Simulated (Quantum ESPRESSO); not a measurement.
# CaF2 (Fluorite): functionals and potentials for phonons, part 2 of 2

Aim: how far do the phonons of CaF2 (Fluorite) hang on the functional and the potentials?

Quantum ESPRESSO 7.5; DFT LDA, scalar-relativistic, plane waves, PseudoDojo norm-conserving pseudopotentials.

So far. Step 11 (Zone-centre analysis, PBE, PseudoDojo NC): With PBE and PseudoDojo NC the highest optical mode lies at 307 cm⁻¹, -9.7 % from the first level, in a cell 10.7 % larger. Step 16 (Linear response at Γ, optB88-vdW, GBRV ultrasoft): The acoustic modes at Γ come out as far as 11.1 cm⁻¹ from zero, where they should vanish, a sizeable error of basis and grid or of the response kernel of this functional; the Born charges miss their sum rule by 4.0e-5 e, which is good.

**17. Modes with the sum rule, optB88-vdW, GBRV ultrasoft**

Input file dynmat.in:

```
&INPUT
  fildyn = 'g.dyn'
  asr    = 'simple'
  fileig = 'dynmat.eig'
  lperm  = .true.
/
```

Command:

```
dynmat.x -in dynmat.in > dynmat.out
```

It took 0.66 s on 1 thread of Intel Xeon 6975P-C (Granite Rapids), shared host.

Read from the output:

```
highest optical zone-centre mode (no LO-TO term) : 324.1 cm⁻¹
lowest optical zone-centre mode                  : 254.7 cm⁻¹
mean static dielectric constant                  : 7.572
```

Unit eigenvectors of the mass-weighted matrix after the sum rule; no LO-TO term. Modes at Γ, with each element's share of the kinetic energy:

| mode | frequency (cm⁻¹) | symmetry | Ca % | F % |
| --- | --- | --- | --- | --- |
| 1 | 0.0 | acoustic | 51 | 49 |
| 2 | 0.0 | acoustic | 51 | 49 |
| 3 | 0.0 | acoustic | 51 | 49 |
| 4 | 254.7 | T1u | 49 | 51 |
| 5 | 254.7 | T1u | 49 | 51 |
| 6 | 254.7 | T1u | 49 | 51 |
| 7 | 324.1 | T2g | 0 | 100 |
| 8 | 324.1 | T2g | 0 | 100 |
| 9 | 324.1 | T2g | 0 | 100 |

With optB88-vdW and GBRV ultrasoft the highest optical mode lies at 324 cm⁻¹, -4.6 % from the first level, in a cell 8.1 % larger.

**18. Check by a frozen phonon, optB88-vdW, GBRV ultrasoft**

Input file frozen.in:

```
&CONTROL
  calculation = 'scf'
  prefix      = 'x'
  outdir      = './tmp'
  pseudo_dir  = './pseudo'
  tprnfor     = .true.
/
&SYSTEM
  ibrav       = 2
  celldm(1)   = 10.31866666
  nat         = 3
  ntyp        = 2
  ecutwfc     = 45.0
  ecutrho     = 270.0
  input_dft   = 'vdw-df-obk8'
  occupations = 'fixed'
  nbnd        = 14
/
&ELECTRONS
  conv_thr         = 1.0d-11
  mixing_beta      = 0.7
  electron_maxstep = 100
/
ATOMIC_SPECIES
 Ca     40.0780  Ca.upf
 F      18.9984  F.upf
ATOMIC_POSITIONS crystal
 Ca     0.000000000   0.000000000   0.000000000
 F      0.745613582   0.754377376   0.751116724
 F      0.254386418   0.245622624   0.248883276
K_POINTS automatic
 8 8 8 0 0 0
```

Command:

```
OMP_NUM_THREADS=1 mpirun -n 4 pw.x -nk 4 -in frozen.in > frozen.out
```

The job ended after 31 s (4 MPI ranks).

Read from the output:

| Property | Result |
| --- | --- |
| gap on the k-mesh | 7.222 eV |
| frequency from the forces | 323.9 cm⁻¹ |
| frequency from linear response | 324.1 cm⁻¹ |

The forces give 323.9 cm⁻¹ against 324.1 cm⁻¹ from linear response after the sum rule.

**19. Check by a frozen phonon, optB88-vdW, GBRV ultrasoft**

frozen.in, as its differences from that of step 18:

```diff
@@ -27,5 +27,5 @@
 ATOMIC_POSITIONS crystal
- Ca     0.000000000   0.000000000   0.000000000
- F      0.745613582   0.754377376   0.751116724
- F      0.254386418   0.245622624   0.248883276
+ Ca    -0.003956648   0.004062713   0.001145502
+ F      0.754173569   0.745714282   0.748791618
+ F      0.254173569   0.245714282   0.248791618
 K_POINTS automatic
```

It took 31 s on 4 MPI ranks.

Numbers from this step:

```yaml
gap_on_the_k_mesh: 7.223 eV
frequency_from_the_forces: 254.7 cm⁻¹
frequency_from_linear_response: 254.7 cm⁻¹
```

The forces give 254.7 cm⁻¹ against 254.7 cm⁻¹ from linear response after the sum rule.

**20. Relaxing the cell and atoms, PBE+D3(BJ), GBRV ultrasoft**

The potential files stay those of the level before.

This step: DFT PBE+D3(BJ), scalar-relativistic, plane waves, GBRV ultrasoft pseudopotentials (Quantum ESPRESSO 7.5).

Input file relax.in:

```
&CONTROL
  calculation   = 'vc-relax'
  prefix        = 'x'
  outdir        = './tmp'
  pseudo_dir    = './pseudo'
  tprnfor       = .true.
  tstress       = .true.
  forc_conv_thr = 2.0d-05
  etot_conv_thr = 1.0d-07
  nstep         = 40
/
&SYSTEM
  ibrav           = 2
  celldm(1)       = 10.05414028
  nat             = 3
  ntyp            = 2
  ecutwfc         = 54
  ecutrho         = 324.0
  occupations     = 'fixed'
  nbnd            = 14
  vdw_corr        = 'grimme-d3'
  dftd3_version   = 4
  dftd3_threebody = .false.
/
&ELECTRONS
  conv_thr         = 1.0d-11
  mixing_beta      = 0.7
  electron_maxstep = 100
/
&IONS
/
&CELL
  press_conv_thr = 0.2
/
ATOMIC_SPECIES
 Ca     40.0780  Ca.upf
 F      18.9984  F.upf
ATOMIC_POSITIONS crystal
 Ca     0.000000000   0.000000000   0.000000000
 F      0.750000000   0.750000000   0.750000000
 F      0.250000000   0.250000000   0.250000000
K_POINTS automatic
 6 6 6 0 0 0
```

Command:

```
OMP_NUM_THREADS=1 mpirun -n 4 pw.x -nk 4 -in relax.in > relax.out
```

Elapsed: 12 s, on 4 MPI ranks; 47 s of CPU time.

The steps of the relaxation:

| step | energy less that of the first step (eV) | largest force (eV/Å) | pressure (GPa) | volume (Å³) |
| --- | --- | --- | --- | --- |
| 1 | 0.0000 | 0.0000 | 8.07 | 37.65 |
| 2 | -0.0568 | 0.0000 | 3.69 | 39.22 |
| 3 | -0.0747 | 0.0000 | 0.44 | 40.65 |
| 4 | -0.0750 | 0.0000 | 0.03 | 40.85 |
| 5 | -0.0750 | 0.0000 | 0.00 | 40.86 |
| 6 | -0.0750 | 0.0000 | 0.00 | 40.86 |
| 7 | -0.0755 | 0.0000 | 0.00 | 40.86 |

| conventional cell, symmetrised | before | after | change |
| --- | --- | --- | --- |
| a (Å) | 5.320 | 5.468 | +2.8 % |
| b (Å) | 5.320 | 5.468 | +2.8 % |
| c (Å) | 5.320 | 5.468 | +2.8 % |
| volume (Å³/atom) | 12.55 | 13.62 | +8.5 % |

The relaxed structure:

```xyz
3
Lattice="-2.7338 0.0000 2.7338 0.0000 2.7338 2.7338 -2.7338 2.7338 0.0000" Properties=species:S:1:pos:R:3 pbc="T T T"
Ca    0.0000    0.0000    0.0000
F    -4.1007    4.1007    4.1007
F    -1.3669    1.3669    1.3669
```

Read from the output:

* volume per atom: 13.62 Å³
* pressure: 0.004 GPa
* gap on the k-mesh: 7.272 eV

The volume changes by +8.5 % from the cell with which this run began.

**21. Ground state, PBE+D3(BJ), GBRV ultrasoft**

Input file scf.in:

```
&CONTROL
  calculation = 'scf'
  prefix      = 'x'
  outdir      = './tmp'
  pseudo_dir  = './pseudo'
  tprnfor     = .true.
  tstress     = .true.
/
&SYSTEM
  ibrav           = 2
  celldm(1)       = 10.33217064
  nat             = 3
  ntyp            = 2
  ecutwfc         = 45.0
  ecutrho         = 270.0
  occupations     = 'fixed'
  nbnd            = 14
  vdw_corr        = 'grimme-d3'
  dftd3_version   = 4
  dftd3_threebody = .false.
/
&ELECTRONS
  conv_thr         = 1.0d-12
  mixing_beta      = 0.7
  electron_maxstep = 100
/
ATOMIC_SPECIES
 Ca     40.0780  Ca.upf
 F      18.9984  F.upf
ATOMIC_POSITIONS crystal
 Ca     0.000000000   0.000000000   0.000000000
 F      0.750000000   0.750000000   0.750000000
 F      0.250000000   0.250000000   0.250000000
K_POINTS automatic
 8 8 8 0 0 0
```

Command:

```
OMP_NUM_THREADS=1 mpirun -n 4 pw.x -nk 4 -in scf.in > scf.out
```

It took 4.2 s on 4 MPI ranks.

This step gave:

```
pressure : -0.001 GPa
```

**22. Hessian of the dispersion term, PBE+D3(BJ), GBRV ultrasoft**

The dispersion term is no part of the electronic response, so its second derivatives are made apart and read by ph.x.

Input file d3hess.in:

```
&INPUT
  prefix = 'x'
  outdir = './tmp'
  step   = 0.001
/
```

Command:

```
d3hess.x -in d3hess.in > d3hess.out
```

Run time: 2.3 s. Hardware: 1 thread.

**23. Linear response at Γ, PBE+D3(BJ), GBRV ultrasoft**

It starts from a fresh copy of the ground state of step 21.

Input file ph.in:

```
phonons
&INPUTPH
  prefix = 'x'
  outdir = './tmp'
  fildyn = 'g.dyn'
  tr2_ph = 1.0d-18
  epsil  = .true.
/
0.000000000000 0.000000000000 0.000000000000
```

Command:

```
OMP_NUM_THREADS=1 mpirun -n 4 ph.x -nk 4 -in ph.in > ph.out
```

It took 47 s on 4 MPI ranks.

Numbers from this step:

- miss of the charge sum rule: 0.001540 e
- largest acoustic frequency at the zone centre before the sum rule: 9.56 cm⁻¹
- highest optical zone-centre mode (no LO-TO term): 317.3 cm⁻¹
- lowest optical zone-centre mode: 243.8 cm⁻¹
- mean high-frequency dielectric constant: 2.270
- largest Born charge in size (third of the trace): 2.366 e

Born charge (rows field, columns displacement), before the sum rule (e), principal values of the symmetric part by kind of site:

| atom | atoms with these values | low | middle | high | mean |
| --- | --- | --- | --- | --- | --- |
| Ca1 | 1 | 2.37 | 2.37 | 2.37 | 2.37 |
| F2 | 2 | -1.18 | -1.18 | -1.18 | -1.18 |

In full for F2:

```
-1.18  0.00  0.00
 0.00 -1.18  0.00
 0.00  0.00 -1.18
```

The acoustic modes at Γ come out as far as 9.6 cm⁻¹ from zero, where they should vanish, a small numerical error; the Born charges miss their sum rule by 0.0015 e, which is good.

**24. Zone-centre analysis, PBE+D3(BJ), GBRV ultrasoft**

dynmat.in is that of step 17.

Command:

```
dynmat.x -in dynmat.in > dynmat.out
```

The job ended after 0.67 s (1 thread).

Numbers from this step:

- highest optical zone-centre mode (no LO-TO term): 317.2 cm⁻¹
- lowest optical zone-centre mode: 243.6 cm⁻¹
- mean static dielectric constant: 8.091

Unit eigenvectors of the mass-weighted matrix after the sum rule; no LO-TO term. The modes at Γ (shares of kinetic energy by element, %):

| mode | frequency (cm⁻¹) | symmetry | Ca % | F % |
| --- | --- | --- | --- | --- |
| 1 | 0.0 | acoustic | 51 | 49 |
| 2 | 0.0 | acoustic | 51 | 49 |
| 3 | 0.0 | acoustic | 51 | 49 |
| 4 | 243.6 | T1u | 49 | 51 |
| 5 | 243.6 | T1u | 49 | 51 |
| 6 | 243.6 | T1u | 49 | 51 |
| 7 | 317.2 | T2g | 0 | 100 |
| 8 | 317.2 | T2g | 0 | 100 |
| 9 | 317.2 | T2g | 0 | 100 |

With PBE+D3(BJ) and GBRV ultrasoft the highest optical mode lies at 317 cm⁻¹, -6.6 % from the first level, in a cell 8.5 % larger.

**25. Check by a frozen phonon, PBE+D3(BJ), GBRV ultrasoft**

Input file frozen.in:

```
&CONTROL
  calculation = 'scf'
  prefix      = 'x'
  outdir      = './tmp'
  pseudo_dir  = './pseudo'
  tprnfor     = .true.
/
&SYSTEM
  ibrav           = 2
  celldm(1)       = 10.33217064
  nat             = 3
  ntyp            = 2
  ecutwfc         = 45.0
  ecutrho         = 270.0
  occupations     = 'fixed'
  nbnd            = 14
  vdw_corr        = 'grimme-d3'
  dftd3_version   = 4
  dftd3_threebody = .false.
/
&ELECTRONS
  conv_thr         = 1.0d-11
  mixing_beta      = 0.7
  electron_maxstep = 100
/
ATOMIC_SPECIES
 Ca     40.0780  Ca.upf
 F      18.9984  F.upf
ATOMIC_POSITIONS crystal
 Ca     0.000000000   0.000000000   0.000000000
 F      0.749018554   0.749943408   0.755543511
 F      0.250981446   0.250056592   0.244456489
K_POINTS automatic
 8 8 8 0 0 0
```

Command:

```
OMP_NUM_THREADS=1 mpirun -n 4 pw.x -nk 4 -in frozen.in > frozen.out
```

It took 15 s on 4 MPI ranks; 60 s of CPU time.

Numbers from this step:

| Quantity | Value |
| --- | --- |
| gap on the k-mesh | 7.268 eV |
| frequency from the forces | 316.2 cm⁻¹ |
| frequency from linear response | 317.2 cm⁻¹ |

The forces give 316.2 cm⁻¹ against 317.2 cm⁻¹ from linear response after the sum rule.

**26. Check by a frozen phonon, PBE+D3(BJ), GBRV ultrasoft**

frozen.in, as its differences from that of step 25:

```diff
@@ -29,5 +29,5 @@
 ATOMIC_POSITIONS crystal
- Ca     0.000000000   0.000000000   0.000000000
- F      0.749018554   0.749943408   0.755543511
- F      0.250981446   0.250056592   0.244456489
+ Ca     0.002245974   0.002955553  -0.003453719
+ F      0.747630598   0.746882483   0.753643430
+ F      0.247630598   0.246882483   0.253643430
 K_POINTS automatic
```

Run time: 16 s. Hardware: 4 MPI ranks; 64 s of CPU time.

Numbers from this step:

```yaml
gap_on_the_k_mesh: 7.270 eV
frequency_from_the_forces: 244 cm⁻¹
frequency_from_linear_response: 243.6 cm⁻¹
```

The forces give 244.0 cm⁻¹ against 243.6 cm⁻¹ from linear response after the sum rule.

**27. All levels side by side**

Simple sum rule. Levels:

| functional | potentials | ecutwfc (Ry) | k mesh | volume (Å³/atom) | pressure (GPa) | gap (eV) | optical mode 1 (cm⁻¹) | optical mode 2 (cm⁻¹) | optical mode 3 (cm⁻¹) | optical mode 4 (cm⁻¹) | optical mode 5 (cm⁻¹) | optical mode 6 (cm⁻¹) | mean ε∞ | CPU time (s) |
| --- | --- | --- | --- | --- | --- | --- | --- | --- | --- | --- | --- | --- | --- | --- |
| LDA | PseudoDojo norm-conserving | 84 | 8x8x8 | 12.55 | -0.01 | 7.427 | 278.8 | 278.8 | 278.8 | 339.6 | 339.6 | 339.6 | 2.365 | 498.8 |
| PBE | PseudoDojo norm-conserving | 84 | 8x8x8 | 13.89 | 0 | 7.195 | 229.3 | 229.3 | 229.3 | 306.5 | 306.5 | 306.5 | 2.258 | 577.6 |
| optB88-vdW | GBRV ultrasoft | 45 | 8x8x8 | 13.57 | -0.02 | 7.225 | 254.7 | 254.7 | 254.7 | 324.1 | 324.1 | 324.1 | 2.268 | 449.5 |
| PBE+D3(BJ) | GBRV ultrasoft | 45 | 8x8x8 | 13.62 | 0 | 7.272 | 243.6 | 243.6 | 243.6 | 317.2 | 317.2 | 317.2 | 2.27 | 202 |

**28. Results**

```
space group after relaxation                                                        : Fm-3m
volume per atom                                                                     : 12.6 Å³
gap on the k-mesh                                                                   : 7.43 eV
highest optical zone-centre mode (no LO-TO term)                                    : 339.6 cm⁻¹
lowest optical zone-centre mode                                                     : 278.8 cm⁻¹
highest mode moved by the LO-TO term                                                : 488.4 cm⁻¹
mean high-frequency dielectric constant                                             : 2.36
largest Born charge in size (third of the trace)                                    : 2.38 e
mean static dielectric constant                                                     : 7.25
imaginary optical modes at the zone centre, first level (no q mesh in this session) : none
highest listed optical mode, LDA with PseudoDojo NC                                 : 339.6 cm⁻¹
highest listed optical mode, PBE with PseudoDojo NC                                 : 306.5 cm⁻¹
highest listed optical mode, optB88-vdW with GBRV ultrasoft                         : 324.1 cm⁻¹
highest listed optical mode, PBE+D3(BJ) with GBRV ultrasoft                         : 317.2 cm⁻¹
```

Counted from their means, the levels span 10.0 % in volume and 10.3 % in the highest listed mode. Levels with a larger cell give a softer mode. At the LDA level the optical modes of CaF2 (Fluorite) at the zone centre (no LO-TO term) run from 279 to 340 cm⁻¹. Along the directions run, the highest mode that the macroscopic field moves lies at 488 cm⁻¹. Lattice motion raises the mean dielectric constant from 2.365 to 7.254. The Born charge of Ca is 2.382 e against a formal charge of +2, somewhat above it. Of the 6 optical modes, 3 are infrared active alone and 3 are Raman active alone; inversion symmetry keeps the two sets apart. These are harmonic frequencies at zero temperature: anharmonic shifts and linewidths and thermal expansion are left out.

Computed beside measured:

| quantity | measured | LDA PseudoDojo norm-conserving, Quantum ESPRESSO | PBE PseudoDojo norm-conserving, Quantum ESPRESSO | optB88-vdW GBRV ultrasoft, Quantum ESPRESSO | PBE D3(BJ) GBRV ultrasoft, Quantum ESPRESSO |
| --- | --- | --- | --- | --- | --- |
| static dielectric constant (mean of the tensor) | 6.505 | 7.25 (+11.5 %) | 8.69 (+33.7 %) | 7.57 (+16.4 %) | 8.09 (+24.4 %) |

Measured values from arxiv:1209.0110 (2012).

Verdict: The static dielectric constant is off by +11.5 % at LDA PseudoDojo norm-conserving, Quantum ESPRESSO: fair agreement. The grades are ours: good and fair within 10 and 25 % for the static dielectric constant. Zero-point motion and thermal expansion (measured at up to 81 K) are not in the computed static dielectric constant.

[Host names and launcher messages were left out of these logs when they were recorded.]

[Logs are printed without paths, hosts, clocks, repeated set-up lines and the standing remarks that a program may print on its own settings, such as how far it seeks lower states.]

[Hosts, paths, dates, database ids (printed as entryN), source tags and the programs' standing remarks are cut or masked in the printed files.]
